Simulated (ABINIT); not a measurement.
**TlBr (Pm-3m): G0W0 with ABINIT, start to end**

Aim: the G0W0 gap of TlBr (Pm-3m) on PBE, step by step.

Program: ABINIT 10.8.3. Level of theory: PBE and many-body steps on it, plane waves. Results are calculated unless marked as measured.

**1. The starting structure**

Symmetry: Pm-3m, No. 221, cubic system. Conventional cell: a = 3.980 Å, b = 3.980 Å, c = 3.980 Å, α = 90.00°, β = 90.00°, γ = 90.00°. Tl has 8 Br at 3.45 Å nearest. Nearest to Br lie 8 Tl at 3.45 Å. Farther neighbours and most contacts between anions are not listed.

The cell and positions come from the Crystallography Open Database and are kept as given unless a step says otherwise. Spin-orbit coupling is left out unless a step names it.

**2. Ground state**

This step: ABINIT 10.8.3; DFT, PBE, plane waves, norm-conserving pseudopotentials.

The ground-state density comes first.

run.abi

```
acell 3*1.0 Angstrom
rprim 
  3.980000000000 0.000000000000 0.000000000000
  0.000000000000 3.980000000000 0.000000000000
  0.000000000000 0.000000000000 3.980000000000
ntypat 2
znucl 81 35
natom 2
typat 1 2
xred 
  0.000000000000 0.000000000000 0.000000000000
  0.500000000000 0.500000000000 0.500000000000
pp_dirpath "pseudos"
pseudos "Tl.upf, Br.upf"
ecut 27
ngkpt 6 6 6
nshiftk 1
shiftk 0 0 0
kptopt 1
chksymbreak 0
nband 15
occopt 1
tolvrs 1e-10
nstep 60
prtwf 0
optforces 0
optstress 0
indata_prefix "in"
outdata_prefix "out"
tmpdata_prefix "tmp"
```

Launch:

```console
> OMP_NUM_THREADS=1 mpirun -n 4 abinit run.abi > log
```

Numbers of over 12 decimals in the logs are rounded to 6 here.

The program printed:

```text
.Version 10.8.3 of ABINIT. v10.8.2 released Aug 2026.

 Symmetries : space group Pm -3 m (#221); Bravais cP (primitive cubic)
================================================================================
 Values of the parameters that define the memory need of the present run
     intxc =       0    ionmov =       0      iscf =       7    lmnmax =       6
     lnmax =       6     mgfft =      36  mpssoang =       3    mqgrid =    3001
     natom =       2  nloc_mem =       1    nspden =       1   nspinor =       1
    nsppol =       1      nsym =      48    n1xccc =    2501    ntypat =       2
    occopt =       1   xclevel =       2
-    mband =          15        mffmem =           1         mkmem =           5
       mpw =        2884          nfft =       46656          nkpt =          20
================================================================================
  Rough estimation (10% accuracy) of disk space for files :
================================================================================

--------------------------------------------------------------------------------
------------- Echo of variables that govern the present computation ------------
--------------------------------------------------------------------------------
 -outvars: echo values of preprocessed input variables --------
            acell      1.8897261259E+00  1.8897261259E+00  1.8897261259E+00 Bohr

      chksymbreak           0
             ecut      2.70000000E+01 Hartree
-          fftalg         312

              ixc     -101130
              kpt      0.00000000E+00  0.00000000E+00  0.00000000E+00
                       1.66666667E-01  0.00000000E+00  0.00000000E+00
                       3.33333333E-01  0.00000000E+00  0.00000000E+00
                       5.00000000E-01  0.00000000E+00  0.00000000E+00
                       1.66666667E-01  1.66666667E-01  0.00000000E+00
                       3.33333333E-01  1.66666667E-01  0.00000000E+00
                       5.00000000E-01  1.66666667E-01  0.00000000E+00
                       3.33333333E-01  3.33333333E-01  0.00000000E+00
                       5.00000000E-01  3.33333333E-01  0.00000000E+00
   [... 9 further rows ...]
                       5.00000000E-01  5.00000000E-01  3.33333333E-01
                       5.00000000E-01  5.00000000E-01  5.00000000E-01
         kptrlatt        6    0    0      0    6    0      0    0    6
          kptrlen      4.51266599E+01
P           mkmem           5
            natom           2
            nband          15
            ngfft          36      36      36
             nkpt          20
            nstep          60
             nsym          48
           ntypat           2
              occ      2.000000  2.000000  2.000000  2.000000  2.000000  2.000000
                       2.000000  2.000000  2.000000  2.000000  0.000000  0.000000
[...]
optforces           0
        optstress           0
            prtwf           0
            rprim      3.9800000000E+00  0.0000000000E+00  0.0000000000E+00
[...]
spgroup         221

           tolvrs      1.00000000E-10

             xred      0.0000000000E+00  0.0000000000E+00  0.0000000000E+00
[...]
znucl       81.00000   35.00000

================================================================================

 chkinp: Checking input parameters for consistency.

================================================================================
== DATASET  1 ==================================================================
-   mpi_nproc: 4, omp_nthreads: 1 (-1 if OMP is not activated)

--- !DatasetInfo
iteration_state: {dtset: 1, }
dimensions: {natom: 2, nkpt: 20, mband: 15, nsppol: 1, nspinor: 1, nspden: 1, mpw: 2884, }
cutoff_energies: {ecut:  27.0, pawecutdg:  -1.0, }
electrons: {nelect:   2.00000000E+01, charge:   0.00000000E+00, occopt:   1.00000000E+00, tsmear:   1.00000000E-02, }

 Real(R)+Recip(G) space primitive vectors, cartesian coordinates (Bohr,Bohr^-1):
 R(1)=  7.5211100  0.0000000  0.0000000  G(1)=  0.1329591  0.0000000  0.0000000
 R(2)=  0.0000000  7.5211100  0.0000000  G(2)=  0.0000000  0.1329591  0.0000000
 R(3)=  0.0000000  0.0000000  7.5211100  G(3)=  0.0000000  0.0000000  0.1329591
 Unit cell volume ucvol=  4.2544735E+02 bohr^3
 Angles (23,13,12)=  9.00000000E+01  9.00000000E+01  9.00000000E+01 degrees

 getcut: wavevector=  0.0000  0.0000  0.0000  ngfft=  36  36  36
         ecut(hartree)=     27.000   => boxcut(ratio)=   2.04632

--- Pseudopotential description ------------------------------------------------
- Tl Generated using ONCVPSP code by D. R. Hamann
- 81.00000  13.00000  171031                  znucl, zion, pspdat
12 -101130 2 -1 2032                          pspcod,pspxc,lmax,lloc,mmax
     nproj     2     2     2
  pspatm : epsatm=   37.39256818
         --- l  ekb(1:nproj) -->
[...]
pspatm: atomic psp has been read  and splines computed

- Br Generated using ONCVPSP code by D. R. Hamann
- 35.00000   7.00000  171031                  znucl, zion, pspdat
12 -101130 2 -1 1098                          pspcod,pspxc,lmax,lloc,mmax
     nproj     2     2     2
  pspatm : epsatm=   11.64859065
         --- l  ekb(1:nproj) -->
[...]
2    2.589748    0.385882
 pspatm: atomic psp has been read  and splines computed

   9.80823177E+02                                ecore*ucvol(ha*bohr**3)
--------------------------------------------------------------------------------

_setup2: Arith. and geom. avg. npw (full set) are    2849.171    2849.147

================================================================================

--- !BeginCycle
iteration_state: {dtset: 1, }
solver: {iscf: 7, nstep: 60, nline: 4, wfoptalg: 0, }
tolerances: {tolvrs: 1.00E-10, }

     iter   Etot(hartree)      deltaE(h)  residm     vres2
 ETOT  1  -76.456640798000    -7.646E+01 2.805E-01 7.378E+01
 ETOT  2  -76.598366884631    -1.417E-01 1.146E-02 8.675E+00
 ETOT  3  -76.601311766429    -2.945E-03 2.640E-03 2.864E-01
 ETOT  4  -76.601339898130    -2.813E-05 2.942E-03 2.818E-02
 ETOT  5  -76.601342932214    -3.034E-06 1.358E-03 1.153E-03
 ETOT  6  -76.601343338626    -4.064E-07 9.172E-04 7.535E-05
 ETOT  7  -76.601343353383    -1.476E-08 3.044E-04 6.304E-07
 ETOT  8  -76.601343353504    -1.210E-10 1.802E-04 2.865E-08
 ETOT  9  -76.601343353511    -7.191E-12 9.816E-05 3.040E-10
 ETOT 10  -76.601343353511     2.842E-13 7.309E-05 1.803E-12

 At SCF step   10       vres2   =  1.80E-12 < tolvrs=  1.00E-10 =>converged.

--- !ResultsGS
iteration_state: {dtset: 1, }
comment   : Summary of ground state results
lattice_vectors:
- [  7.5211100,   0.0000000,   0.0000000, ]
- [  0.0000000,   7.5211100,   0.0000000, ]
- [  0.0000000,   0.0000000,   7.5211100, ]
lattice_lengths: [   7.52111,    7.52111,    7.52111, ]
lattice_angles: [ 90.000,  90.000,  90.000, ] # degrees, (23, 13, 12)
lattice_volume:   4.2544735E+02
convergence: {deltae:  2.842E-13, res2:  1.803E-12, residm:  7.309E-05, diffor:  0.000E+00, }
etotal    :  -7.66013434E+01
entropy   :   0.00000000E+00
fermie    :   8.04876558E-02
cartesian_stress_tensor: null
pressure_GPa: null
xred      :
- [  0.0000E+00,   0.0000E+00,   0.0000E+00, Tl]
- [  5.0000E-01,   5.0000E-01,   5.0000E-01, Br]
cartesian_forces: null
force_length_stats: {min: null, max: null, mean: null, }

 Integrated electronic density in atomic spheres:
 ------------------------------------------------
 Atom  Sphere_radius  Integrated_density
    1        2.00000          9.44860203
    2        2.00000          4.24963989
================================================================================

 ----iterations are completed or convergence reached----

 Mean square residual over all n,k,spin=   45.575E-08; max=  73.094E-06
 reduced coordinates (array xred) for    2 atoms
       0.000000000000      0.000000000000      0.000000000000
       0.500000000000      0.500000000000      0.500000000000
 rms dE/dt=  0.0000E+00; max dE/dt=  0.0000E+00; dE/dt below (all hartree)
    1       0.000000000000      0.000000000000      0.000000000000
    2       0.000000000000      0.000000000000      0.000000000000

 cartesian coordinates (angstrom) at end:
    1      0.000000     0.000000     0.000000
    2      1.990000     1.990000     1.990000
 length scales=  1.889726125908  1.889726125908  1.889726125908 bohr
              =  1.000000000000  1.000000000000  1.000000000000 angstroms
 prteigrs : about to open file out_EIG
 Fermi (or HOMO) energy (hartree) =   0.08049   Average Vxc (hartree)=  -0.33853
 Eigenvalues (hartree) for nkpt=  20  k points:
 kpt#   1, nband= 15, wtk=  0.00463, kpt=  0.0000  0.0000  0.0000 (reduced coord)
  -0.42420   -0.29061   -0.29061   -0.28411   -0.28411   -0.28411   -0.09038    0.03280
   0.03280    0.03280    0.33848    0.33848    0.34607    0.34607    0.34607
 prteigrs : prtvol=0 or 1, do not print more k-points.

--- !EnergyTerms
iteration_state     : {dtset: 1, }
comment             : Components of total free energy in Hartree
kinetic             :  3.58163120557547E+01
hartree             :  1.40299657605993E+01
xc                  : -2.43624494170998E+01
Ewald energy        : -5.08224982078209E+01
psp_core            :  2.30539263464795E+00
local_psp           : -4.51301396610092E+01
non_local_psp       : -8.43792651858310E+00
total_energy        : -7.66013433535110E+01
total_energy_eV     : -2.08442874095340E+03
band_energy         : -3.69832734949611E+00

== END DATASET(S) ==============================================================
================================================================================

 -outvars: echo values of variables after computation  --------
           etotal     -7.6601343354E+01
            nband          15
             nkpt          20
          spgroup         221
 [... the other variables as echoed above ...]

 Calculation completed.
```

It took 6.8 s on 4 MPI ranks of Arm Neoverse V2, shared host; peak memory 0.28 GiB.

Numbers from this step:

- total energy: -2084.4287 eV
- gap: 1.863 eV
- k of the valence top: 0.5, 0, 0
- k of the conduction bottom: 0.5, 0, 0
- least direct gap: 1.863 eV

The gap is direct, at (0.500, 0.000, 0.000).

(Continued in part 2 of 3.)

[Paths, hosts, dates, memory and timing lines, banners, echoed tables and standing remarks are left out of the program output.]

[Logs are printed without paths, hosts, clocks, repeated set-up lines and the standing remarks that a program may print on its own settings, such as how far it seeks lower states.]

[Runs of the session that timed out or met a known fault of the program may be left out.]

[Hosts, paths, dates, database ids (printed as entryN), source tags and the programs' standing remarks are cut or masked in the printed files.]

[G0W0 gaps are taken among the corrected bands and points alone; a level outside them can change the order at an edge.]

[Where the unnamed code stands beside ABINIT at settings called matched, ABINIT's density can come from a denser mesh and the files from another edition; pairs whose starting gaps differed by over 0.03 eV were left out, so agreement reads better than it is.]
